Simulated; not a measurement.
# Yb (Fm-3m, 1 atom in the cell): phonons and vibrational spectra

Aim: the vibrations of Yb (Fm-3m, 1 atom in the cell), their spectra, and whether the structure is stable.

Main program and level: unnamed code; DFT PBEsol, scalar-relativistic, plane waves, PAW.

### 1. Set-up

The structure is cubic, space group Fm-3m (No. 225). The conventional cell has a = 5.486 Å, b = 5.486 Å, c = 5.486 Å, α = 90.00°, β = 90.00°, γ = 90.00°. Nearest to Yb lie 12 Yb at 3.88 Å.

### 2. Bringing the structure to rest, k-mesh 10×10×10, smearing width 0.01 eV

The cell and atoms are relaxed, since residual forces and stress would shift the frequencies.

Contents of input.yaml:

```yaml
crystal:
  lattice:
    - [0.0, 2.7431, 2.7431]
    - [2.7431, 0.0, 2.7431]
    - [2.7431, 2.7431, 0.0]
  atoms:
    - { symbol: Yb, position: [0.0, 0.0, 0.0] }
kpoints:
  mp_grid: { grid: [10, 10, 10] }
hamiltonian:
  xc: pbesol
scf:
  occupations: { method: gaussian, width: 0.01 }
output:
  forces: true
  stress: true
  eigenvalues: true
relax:
  adjacent_minimum: "off"
  f_tol: 0.005
  max_steps: 80
  cell: { stress_tol: 0.05 }
```

Run with:

```bash
$ dft run input.yaml --threads 8 --pin off --max-ram 14336MiB --backend cpu --events-out ev --progress --plain --runs-dir out
```

Numbers of over 12 decimals in the logs are rounded to 6 here.

Output:

```text
Engine: dft, x86_64-unknown-linux-gnu
Pseudopotentials: kind: paw
Pseudopotential: Yb, paw, valence charge 24, recommended cutoff 420 eV (normal), Yb.paw
Functional definition: PBEsol
  exchange = pbesol_x
  correlation = pbesol_c
Crystal: 1 atoms, lattice volume = 41.281 Å³
Basis set: ecut = 420 eV, 869 PW (Γ), exchange–correlation on 54×54×54 points (8 copies of the dense FFT grid, shifted against one another)
Bands: 16, of which v1, the nominal top of the filled ones, is band 12 counted from 1 (11 counted from 0)
Symmetry: 48 space group operations
Space group: Fm-3m (ITA 225), of the structure as read, at distance tolerance 3.5e-5 Å
k-points: 47 of 1000
Non-local potential: Yb, projectors of the file, l = 0: 3, l = 1: 2, l = 2: 2, l = 3: 3
PAW form: soft (Blöchl's): semilocal exchange-correlation on the pseudo side does not see the compensation charge
PAW frozen core: Yb, regenerated for the run's functional, and the local potential with it (the file was generated under x = pbe(κ = 0.804, μ = 0.219515), c = pbe(β = 0.066725))
PAW one-centre angular grid: Yb, 590 points (default); XC on 64 Gauss nodes
Initial density: superposition of atomic densities (neutral atoms: chi_scale 0, normalization atom), corrected by the library's trained network
Initial wavefunctions: pseudopotential atomic-orbital guess
Functional: x = pbesol(κ = 0.804, μ = 0.123457), c = pbesol(β = 0.046)
SCF iter   1: F=—  HF=-13676.408906 eV  |F-HF|=—  |Δ(HF+E_count)|=         —  Δρ=1.06e-2  dr2=3.95e-2  ethr=1.77e-3  ⟨swp⟩=5.3  Hψ=3902  notcnv=0
preconditioner: auto → none  [insulator: Δε(μ)=0.058 eV  Ē_g=9.689 eV  σ=0.010 eV  W_gap=1.00  n_scr=14 (ndim 8)  ℏωp=27.1 eV  f_vac=0.000  D(μ)=0.00/eV (n_scr^D=0)  ε∞_Penn≈8.8]
SCF iter   2: F=—  HF=-13676.398422 eV  |F-HF|=—  |Δ(HF+E_count)|=   1.05e-2  Δρ=2.96e-3  dr2=3.30e-3  ethr=1.65e-4  ⟨swp⟩=2.1  Hψ=1797  notcnv=0
SCF iter   3: F=—  HF=-13676.397323 eV  |F-HF|=—  |Δ(HF+E_count)|=   1.10e-3  Δρ=1.20e-3  dr2=5.11e-4  ethr=1.38e-5  ⟨swp⟩=3.1  Hψ=1393  notcnv=0
SCF iter   4: F=—  HF=-13676.397147 eV  |F-HF|=—  |Δ(HF+E_count)|=   1.76e-4  Δρ=9.84e-5  dr2=2.79e-6  ethr=2.13e-6  ⟨swp⟩=1.7  Hψ=892  notcnv=0
SCF iter   5: F=—  HF=-13676.397146 eV  |F-HF|=—  |Δ(HF+E_count)|=   1.36e-6  Δρ=8.48e-6  dr2=2.94e-8  ethr=1.16e-8  ⟨swp⟩=2.9  Hψ=1543  notcnv=0
SCF iter   6: F=—  HF=-13676.397146 eV  |F-HF|=—  |Δ(HF+E_count)|=   2.38e-7  Δρ=6.24e-6  dr2=1.58e-8  ethr=1.23e-10  ⟨swp⟩=7.9  Hψ=4571  notcnv=0
SCF iter   7: F=-13676.397146 eV  HF=-13676.397146 eV  |F-HF|=3.93e-9  |Δ(HF+E_count)|=   9.32e-9  Δρ=3.51e-6  dr2=4.19e-9  ethr=6.59e-11  ⟨swp⟩=4.9  Hψ=2880  notcnv=0
SCF 1 converged in 7 iterations: F = -13676.397146 eV  dr2 = 4.19e-9
  greatest PAW one-centre occupation: 0.997 electrons in one spin orbital (limit 2), on the Yb atom at site 0 (counted from 0), in its partial waves of l = 0
relax step   1: F+E_penalty+E_count = -13676.39714588 eV  Δ(F+E_penalty+E_count) = +0.000e0 eV  max|allowed force component| = 0.000e0 eV/Å  Δτ_max = 0.0000 Å  P = -3.386 GPa  Ω = 41.281 Å³  (7 SCF iters, dr2 threshold 1.00e-7 eV, accepted)
Crystal: 1 atoms, lattice volume = 37.851 Å³
Basis set: ecut = 420 eV, 725 PW (Γ), exchange–correlation on 54×54×54 points (8 copies of the dense FFT grid, shifted against one another)
Initial density: handed on by an earlier stage of this run
Initial wavefunctions: those handed on with the density
iter 1 solved again at ethr=3.22e-4 eV; its pass at ethr=3.10e-3 eV (dr2=7.72e-2 eV) is discarded
SCF iter   1: F=—  HF=-13676.468448 eV  |F-HF|=—  |Δ(HF+E_count)|=         —  Δρ=1.59e-2  dr2=7.49e-2  ethr=3.22e-4  ⟨swp⟩=1.8  Hψ=5430  notcnv=0
preconditioner: auto → none  [insulator: Δε(μ)=0.019 eV  Ē_g=9.654 eV  σ=0.010 eV  W_gap=0.83  n_scr=14 (ndim 8)  ℏωp=28.3 eV  f_vac=0.000  D(μ)=2.09/eV (n_scr^D=14)  ε∞_Penn≈9.6]
SCF iter   2: F=—  HF=-13676.462911 eV  |F-HF|=—  |Δ(HF+E_count)|=   5.54e-3  Δρ=7.59e-3  dr2=1.76e-2  ethr=3.12e-4  ⟨swp⟩=1.9  Hψ=853  notcnv=0
SCF iter   3: F=—  HF=-13676.461542 eV  |F-HF|=—  |Δ(HF+E_count)|=   1.37e-3  Δρ=1.64e-3  dr2=8.63e-4  ethr=7.34e-5  ⟨swp⟩=1.9  Hψ=975  notcnv=0
SCF iter   4: F=—  HF=-13676.461613 eV  |F-HF|=—  |Δ(HF+E_count)|=   7.19e-5  Δρ=3.15e-4  dr2=2.52e-5  ethr=3.59e-6  ⟨swp⟩=2.4  Hψ=1411  notcnv=0
SCF iter   5: F=—  HF=-13676.461610 eV  |F-HF|=—  |Δ(HF+E_count)|=   3.44e-6  Δρ=1.05e-4  dr2=3.26e-6  ethr=1.05e-7  ⟨swp⟩=2.5  Hψ=1243  notcnv=0
SCF iter   6: F=—  HF=-13676.461609 eV  |F-HF|=—  |Δ(HF+E_count)|=   4.96e-7  Δρ=4.28e-5  dr2=5.70e-7  ethr=1.36e-8  ⟨swp⟩=2.1  Hψ=1127  notcnv=0
SCF iter   7: F=-13676.461609 eV  HF=-13676.461609 eV  |F-HF|=1.20e-8  |Δ(HF+E_count)|=   6.76e-8  Δρ=4.04e-6  dr2=5.54e-9  ethr=4.17e-10  ⟨swp⟩=5.8  Hψ=3422  notcnv=0
SCF 2 converged in 7 iterations: F = -13676.461609 eV  dr2 = 5.54e-9
relax step   2: F+E_penalty+E_count = -13676.46160939 eV  Δ(F+E_penalty+E_count) = -6.446e-2 eV  max|allowed force component| = 0.000e0 eV/Å  Δτ_max = 0.0000 Å  P = -2.452 GPa  Ω = 37.851 Å³  energy of the carried Pulay correction = +1.123e-3 eV  (7 SCF iters, dr2 threshold 1.00e-7 eV, accepted)
Crystal: 1 atoms, lattice volume = 32.434 Å³
Basis set: ecut = 420 eV, 609 PW (Γ), exchange–correlation on 54×54×54 points (8 copies of the dense FFT grid, shifted against one another)
iter 1 solved again at ethr=3.07e-3 eV; its pass at ethr=3.10e-3 eV (dr2=7.38e-1 eV) is discarded
SCF iter   1: F=—  HF=-13676.553114 eV  |F-HF|=—  |Δ(HF+E_count)|=         —  Δρ=5.35e-2  dr2=7.29e-1  ethr=3.07e-3  ⟨swp⟩=1.0  Hψ=5547  notcnv=0
preconditioner: auto → none  [insulator: Δε(μ)=0.019 eV  Ē_g=9.829 eV  σ=0.010 eV  W_gap=0.80  n_scr=14 (ndim 8)  ℏωp=30.6 eV  f_vac=0.000  D(μ)=2.10/eV (n_scr^D=14)  ε∞_Penn≈10.7]
SCF iter   2: F=—  HF=-13676.518960 eV  |F-HF|=—  |Δ(HF+E_count)|=   3.42e-2  Δρ=2.50e-2  dr2=1.66e-1  ethr=3.04e-3  ⟨swp⟩=1.7  Hψ=790  notcnv=0
SCF iter   3: F=—  HF=-13676.507905 eV  |F-HF|=—  |Δ(HF+E_count)|=   1.11e-2  Δρ=8.34e-3  dr2=1.87e-2  ethr=6.94e-4  ⟨swp⟩=1.7  Hψ=1053  notcnv=0
SCF iter   4: F=—  HF=-13676.506654 eV  |F-HF|=—  |Δ(HF+E_count)|=   1.25e-3  Δρ=2.44e-3  dr2=1.44e-3  ethr=7.79e-5  ⟨swp⟩=2.4  Hψ=1435  notcnv=0
SCF iter   5: F=—  HF=-13676.506192 eV  |F-HF|=—  |Δ(HF+E_count)|=   4.62e-4  Δρ=1.11e-3  dr2=3.19e-4  ethr=6.01e-6  ⟨swp⟩=2.9  Hψ=1425  notcnv=0
SCF iter   6: F=—  HF=-13676.506165 eV  |F-HF|=—  |Δ(HF+E_count)|=   2.75e-5  Δρ=2.86e-5  dr2=3.15e-7  ethr=1.33e-6  ⟨swp⟩=2.0  Hψ=1155  notcnv=0
SCF iter   7: F=—  HF=-13676.506163 eV  |F-HF|=—  |Δ(HF+E_count)|=   1.91e-6  Δρ=1.31e-5  dr2=2.84e-8  ethr=4.17e-10  ⟨swp⟩=8.4  Hψ=4678  notcnv=0
SCF iter   8: F=-13676.506163 eV  HF=-13676.506163 eV  |F-HF|=8.83e-9  |Δ(HF+E_count)|=   7.74e-9  Δρ=4.43e-6  dr2=3.25e-9  ethr=1.18e-10  ⟨swp⟩=3.0  Hψ=3000  notcnv=0
SCF 3 converged in 8 iterations: F = -13676.506163 eV  dr2 = 3.25e-9
relax step   3: F+E_penalty+E_count = -13676.50616287 eV  Δ(F+E_penalty+E_count) = -4.455e-2 eV  max|allowed force component| = 0.000e0 eV/Å  Δτ_max = 0.0000 Å  P = +0.253 GPa  Ω = 32.434 Å³  energy of the carried Pulay correction = +3.291e-3 eV  (8 SCF iters, dr2 threshold 1.00e-7 eV, accepted)
[...]
relax step   4: F+E_penalty+E_count = -13676.50623969 eV  Δ(F+E_penalty+E_count) = -7.682e-5 eV  max|allowed force component| = 0.000e0 eV/Å  Δτ_max = 0.0000 Å  P = -0.050 GPa  Ω = 32.873 Å³  energy of the carried Pulay correction = +3.093e-3 eV  (7 SCF iters, dr2 threshold 1.00e-7 eV, accepted)
[...]
relax step   5: F+E_penalty+E_count = -13676.50628410 eV  Δ(F+E_penalty+E_count) = -4.441e-5 eV  max|allowed force component| = 0.000e0 eV/Å  Δτ_max = 0.0000 Å  P = -0.000 GPa  Ω = 32.799 Å³  energy of the carried Pulay correction = +3.126e-3 eV  (6 SCF iters, dr2 threshold 6.29e-9 eV, accepted)
[...]
relax step   6: F+E_penalty+E_count = -13676.50494192 eV  Δ(F+E_penalty+E_count) = +1.342e-3 eV  max|allowed force component| = 0.000e0 eV/Å  Δτ_max = 0.0000 Å  P = -0.069 GPa  Ω = 32.799 Å³  stress off target by 6.87e-2 GPa  SCF on the basis re-selected at this cell (its energy is not comparable with the rows above)  (7 SCF iters)
[...]
relax step   7: F+E_penalty+E_count = -13676.50499363 eV  Δ(F+E_penalty+E_count) = -5.171e-5 eV  max|allowed force component| = 0.000e0 eV/Å  Δτ_max = 0.0000 Å  P = +0.000 GPa  Ω = 32.698 Å³  energy of the carried Pulay correction = +3.004e-5 eV  (6 SCF iters, dr2 threshold 1.18e-8 eV, accepted)
Basis set: ecut = 420 eV, 609 PW (Γ), exchange–correlation on 48×48×48 points (8 copies of the dense FFT grid, shifted against one another)
iter 1 solved again at ethr=4.09e-8 eV; its pass at ethr=3.10e-3 eV (dr2=9.82e-6 eV) is discarded
SCF iter   1: F=—  HF=-13676.504969 eV  |F-HF|=—  |Δ(HF+E_count)|=         —  Δρ=3.12e-6  dr2=1.81e-9  ethr=4.09e-8  ⟨swp⟩=5.5  Hψ=7289  notcnv=0
preconditioner: auto → Kerker (q_TF=auto, 2.591 Å⁻¹)  [metal: Δε(μ)=0.007 eV  Ē_g=10.011 eV  σ=0.010 eV  W_gap=0.38  n_scr=14 (ndim 8)  ℏωp=30.5 eV  f_vac=0.000  D(μ)=4.70/eV (n_scr^D=64)]
SCF iter   2: F=—  HF=-13676.504967 eV  |F-HF|=—  |Δ(HF+E_count)|=   1.49e-6  Δρ=4.41e-6  dr2=6.96e-9  ethr=7.54e-12  ⟨swp⟩=3.7  Hψ=2090  notcnv=0
SCF iter   3: F=—  HF=-13676.504967 eV  |F-HF|=—  |Δ(HF+E_count)|=   2.01e-9  Δρ=2.31e-6  dr2=2.34e-9  ethr=7.54e-12  ⟨swp⟩=2.1  Hψ=1119  notcnv=0
SCF iter   4: F=—  HF=-13676.504967 eV  |F-HF|=—  |Δ(HF+E_count)|=  8.37e-11  Δρ=7.23e-7  dr2=2.41e-10  ethr=7.54e-12  ⟨swp⟩=2.1  Hψ=1139  notcnv=0
SCF iter   5: F=—  HF=-13676.504967 eV  |F-HF|=—  |Δ(HF+E_count)|=  3.82e-11  Δρ=2.03e-7  dr2=1.42e-11  ethr=1.01e-12  ⟨swp⟩=2.1  Hψ=1262  notcnv=0
SCF iter   6: F=-13676.504967 eV  HF=-13676.504967 eV  |F-HF|=0.00e0  |Δ(HF+E_count)|=  3.64e-12  Δρ=7.43e-8  dr2=1.65e-12  ethr=1.00e-12  ⟨swp⟩=6.7  Hψ=3840  notcnv=0
SCF 8 converged in 6 iterations: F = -13676.504967 eV  dr2 = 1.65e-12
relax step   8: F+E_penalty+E_count = -13676.50496725 eV  Δ(F+E_penalty+E_count) = +2.638e-5 eV  max|allowed force component| = 0.000e0 eV/Å  Δτ_max = 0.0000 Å  P = -0.001 GPa  Ω = 32.698 Å³  stress off target by 5.95e-4 GPa  SCF on the basis re-selected at this cell (its energy is not comparable with the rows above)  (6 SCF iters)
basis re-selected at this cell: Δ(F+E_penalty+E_count) = +2.638e-5 eV, ΔP = -0.001 GPa vs the last step (what re-selecting the basis moved, of the pressure what is left beyond the Pulay correction that the steps carried, after the strain that the cell walked since its last selection, with what the two solves' SCF thresholds leave and, on support functions, any second-order correction that the steps lacked; it is no measure of the basis error at this ecutwfc). The dense FFT grid was sized anew with the basis: this SCF ran on 24×24×24 points, the steps before it on 25×25×25, so part of this shift can come from that change (see relax.cell in the input reference). [rest of the remark cut]
SCF converged after 6 iterations
Free energy (F): -13676.504967 eV
Harris-Foulkes:  -13676.504967 eV  (|F-HF|=0.00e0)
Internal energy: -13676.504732 eV  (E = F + TS)
E sigma→0 (E₀):  -13676.504850 eV
Entropy (-TS):   -0.000235 eV (-0.235 meV/atom)
Fermi energy:    11.723060 eV
--- Per-component energies (eV) ---
  E_band       = 25.844377
  E_kinetic    = 356.077156
  E_local      = -6089.910460  (includes V_loc(G=0)·N_el)
  E_nonlocal   = 553.338833
  E_hartree    = 2646.997639
  E_xc         = -162.205004
  E_vxc        = -202.947008  (∫ρ·V_xc dr)
  E_paw        = -7236.154550  (= ΣΔE_a)
  E_vpaw       = 115.290685  (= ΣTr[D̂ρ^β])
  E_aug_tail   = 0.000003  (compensation charges beyond the density's cutoff)
  E_ewald      = -3745.777543
  E_core_change = 1.129194  (= ΣΔE_core)
  E_smearing   = -0.000235  (= −TS)
  E_closure    = 0.000000  (closes the sum)
  Σ components = -13676.504967   (vs F -13676.504967, Δ=0.00e0)
--- Forces (eV/Å), atoms counted from 1 ---
  atom   1  Yb     0.00000000    -0.00000000    -0.00000000
  max |Σ_I F_I| component: 1.05e-30 eV/Å
--- Stress (GPa, compression-positive) ---
       -0.000595      -0.000000      -0.000000
        0.000000      -0.000595      -0.000000
       -0.000000      -0.000000      -0.000595
  P = ⅓ Tr σ = -0.0006 GPa (-0.006 kbar)
--- Band table (eV; the first three rows and the last of 47) ---
  k-point 0: bands = [... 8 lower, 11.3122, 11.4332, 11.4332, 11.4332, 14.6665, 14.6665, 14.6665, 17.0207]
  k-point 1: bands = [... 8 lower, 11.3187, 11.4175, 11.4175, 11.4336, 14.3457, 14.7947, 14.7947, 16.8690]
  k-point 2: bands = [... 8 lower, 11.3350, 11.3842, 11.3842, 11.4347, 13.6601, 14.9715, 14.9715, 16.7762]
  k-point 46: bands = [... 8 lower, 11.3335, 11.3489, 11.3779, 11.6048, 12.2915, 12.9227, 15.1652, 19.2931]
--- Relaxed structure (6 steps of the walk, 6 accepted, 2 SCFs on fresh bases) ---
  F+E_penalty+E_count = -13676.50496725 eV   max|allowed force component| = 0.000e0 eV/Å   (the final SCF, on the basis selected at the relaxed cell)
  cell:  # Å, volume = 32.6983 Å³
    - [0, 2.538041, 2.538041]
    - [2.538041, 0, 2.538041]
    - [2.538041, 2.538041, 0]
  atoms:
    - { symbol: Yb, position: [0.0, 0.0, 0.0] }
```

Wall time 3 s (8 threads of Intel Xeon Platinum 8488C (Sapphire Rapids), shared host); peak memory 0.44 GiB; 16 s of CPU time.

Step by step:

| step | energy less that of the first step (eV) | largest force component (eV/Å) | pressure (GPa) | volume (Å³) |
| --- | --- | --- | --- | --- |
| 1 | 0.0000 | 0.0000 | -3.39 | 41.28 |
| 2 | -0.0645 | 0.0000 | -2.45 | 37.85 |
| 3 | -0.1090 | 0.0000 | 0.25 | 32.43 |
| 4 | -0.1091 | 0.0000 | -0.05 | 32.87 |
| 5 | -0.1091 | 0.0000 | 0.00 | 32.80 |
| 6* | -0.1078 | 0.0000 | -0.07 | 32.80 |
| 7 | -0.1078 | 0.0000 | 0.00 | 32.70 |
| 8* | -0.1078 | 0.0000 | 0.00 | 32.70 |

Relaxation steps marked * repeat the geometry before them on a plane-wave basis chosen anew for their cell, so energy and pressure can jump there.

| conventional cell, symmetrised | before | after | change |
| --- | --- | --- | --- |
| a (Å) | 5.486 | 5.076 | -7.5 % |
| b (Å) | 5.486 | 5.076 | -7.5 % |
| c (Å) | 5.486 | 5.076 | -7.5 % |
| volume (Å³/atom) | 41.28 | 32.70 | -20.8 % |

The relaxed structure:

```xyz
1
Lattice="0.0000 2.5380 2.5380 2.5380 0.0000 2.5380 2.5380 2.5380 0.0000" Properties=species:S:1:pos:R:3 pbc="T T T"
Yb    0.0000    0.0000    0.0000
```

Numbers from this step:

```
pressure          : -5.95e-4 GPa
volume per atom   : 32.70 Å³
gap on the k-mesh : 0 eV
```

In this step the volume went from 41.28 to 32.70 Å³/atom.

### 3. Bringing the structure to rest, k-mesh 14×14×14, smearing width 0.1 eV

The relaxation is repeated from its end, on the mesh and smearing that suit the cell and gap now reached.

input.yaml, the sections that differ from step 2:

```yaml
crystal:
  lattice:
    - [0.0, 2.5380407206, 2.5380407206]
    - [2.5380407206, 0.0, 2.5380407206]
    - [2.5380407206, 2.5380407206, 0.0]
  atoms:
    - { symbol: Yb, position: [0.0, 0.0, 0.0] }
kpoints:
  mp_grid: { grid: [14, 14, 14] }
scf:
  occupations: { method: gaussian, width: 0.1 }
# hamiltonian, output, relax: as in step 2
```

Output:

```text
[...]
Crystal: 1 atoms, lattice volume = 32.698 Å³
Basis set: ecut = 420 eV, 609 PW (Γ), exchange–correlation on 48×48×48 points (8 copies of the dense FFT grid, shifted against one another)
Bands: 16, of which v1, the nominal top of the filled ones, is band 12 counted from 1 (11 counted from 0)
Symmetry: 48 space group operations
[...]
k-points: 104 of 2744
[...]
k-point 2: bands = [... 8 lower, 11.3518, 11.4305, 11.4305, 11.4610, 14.0995, 14.9229, 14.9229, 16.8139]
  k-point 103: bands = [... 8 lower, 11.3624, 11.3733, 11.4046, 11.6736, 12.4022, 12.8582, 15.0539, 19.3339]
--- Relaxed structure (2 steps of the walk, 2 accepted, 1 SCFs on fresh bases) ---
[...]
cell:  # Å, volume = 32.6296 Å³
    - [0, 2.536261, 2.536261]
    - [2.536261, 0, 2.536261]
    - [2.536261, 2.536261, 0]
  atoms:
    - { symbol: Yb, position: [0.0, 0.0, 0.0] }
[key lines of the parts left out:]
SCF converged after 6 iterations
Free energy (F): -13676.508827 eV
Fermi energy:    11.758154 eV
P = ⅓ Tr σ = -0.0465 GPa (-0.465 kbar)
```

Wall time 1.7 s (8 threads); peak memory 0.45 GiB.

Little changed from the start: no atom moved by 0.005 Å and no cell edge by 0.1 %.

This step gave:

| Item | Value |
| --- | --- |
| pressure | -0.04655 GPa |
| volume per atom | 32.63 Å³ |

In this step the volume went from 32.70 to 32.63 Å³/atom.

### 4. Relaxing to small forces for the phonons

Phonons need a cell at rest on their own settings, so the relaxation is repeated with tight tolerances on forces and stress on the k mesh and occupations of the first response run.

Contents of input.yaml:

```yaml
crystal:
  lattice:
    - [0.0, 2.5362613608, 2.5362613608]
    - [2.5362613608, 0.0, 2.5362613608]
    - [2.5362613608, 2.5362613608, 0.0]
  atoms:
    - { symbol: Yb, position: [0.0, 0.0, 0.0] }
kpoints:
  mp_grid: { grid: [16, 16, 16] }
hamiltonian:
  xc: pbesol
scf:
  occupations: { method: methfessel_paxton, width: 0.2 }
output:
  forces: true
  stress: true
  eigenvalues: true
relax:
  adjacent_minimum: "off"
  f_tol: 0.001
  max_steps: 60
  cell: { stress_tol: 0.01 }
```

Output:

```text
[...]
Crystal: 1 atoms, lattice volume = 32.630 Å³
Basis set: ecut = 420 eV, 609 PW (Γ), exchange–correlation on 48×48×48 points (8 copies of the dense FFT grid, shifted against one another)
Bands: 16, of which v1, the nominal top of the filled ones, is band 12 counted from 1 (11 counted from 0)
Symmetry: 48 space group operations
[...]
k-points: 145 of 4096
[...]
k-point 2: bands = [... 8 lower, 11.7033, 11.8085, 11.8085, 11.8344, 14.5223, 15.1956, 15.1956, 17.2005]
  k-point 144: bands = [... 8 lower, 11.7259, 11.7259, 11.7873, 12.0351, 12.9268, 12.9268, 15.2445, 19.7583]
--- Relaxed structure (3 steps of the walk, 3 accepted, 1 SCFs on fresh bases) ---
[...]
cell:  # Å, volume = 31.9786 Å³
    - [0, 2.519281, 2.519281]
    - [2.519281, 0, 2.519281]
    - [2.519281, 2.519281, 0]
  atoms:
    - { symbol: Yb, position: [0.0, 0.0, 0.0] }
[key lines of the parts left out:]
SCF converged after 8 iterations
Free energy (F): -13676.460815 eV
Fermi energy:    11.946298 eV
P = ⅓ Tr σ = -0.0001 GPa (-0.001 kbar)
```

Elapsed: 3.1 s, on 8 threads; peak memory 0.47 GiB; 18 s of CPU time.

Step by step:

| step | energy less that of the first step (eV) | largest force component (eV/Å) | pressure (GPa) | volume (Å³) |
| --- | --- | --- | --- | --- |
| 1 | 0.0000 | 0.0000 | -0.42 | 32.63 |
| 2 | -0.0007 | 0.0000 | -0.22 | 32.31 |
| 3 | -0.0010 | 0.0000 | 0.00 | 31.98 |
| 4* | -0.0009 | 0.0000 | 0.00 | 31.98 |

Relaxation steps marked * repeat the geometry before them on a plane-wave basis chosen anew for their cell, so energy and pressure can jump there.

| conventional cell, symmetrised | before | after | change |
| --- | --- | --- | --- |
| a (Å) | 5.073 | 5.039 | -0.7 % |
| b (Å) | 5.073 | 5.039 | -0.7 % |
| c (Å) | 5.073 | 5.039 | -0.7 % |
| volume (Å³/atom) | 32.63 | 31.98 | -2.0 % |

Final coordinates:

```xyz
1
Lattice="0.0000 2.5193 2.5193 2.5193 0.0000 2.5193 2.5193 2.5193 0.0000" Properties=species:S:1:pos:R:3 pbc="T T T"
Yb    0.0000    0.0000    0.0000
```

Numbers from this step:

```yaml
pressure: -5.52e-5 GPa
volume_per_atom: 31.98 Å³
```

The forces vanish by symmetry and the pressure is 0.000 GPa, within the tolerances set. The cell now holds 31.98 Å³/atom.

(Part 1 of 2 ends here.)

[Logs are printed without paths, hosts, clocks, repeated set-up lines and the standing remarks that a program may print on its own settings, such as how far it seeks lower states.]

[Hosts, paths, dates, database ids (printed as entryN), source tags and the programs' standing remarks are cut or masked in the printed files.]
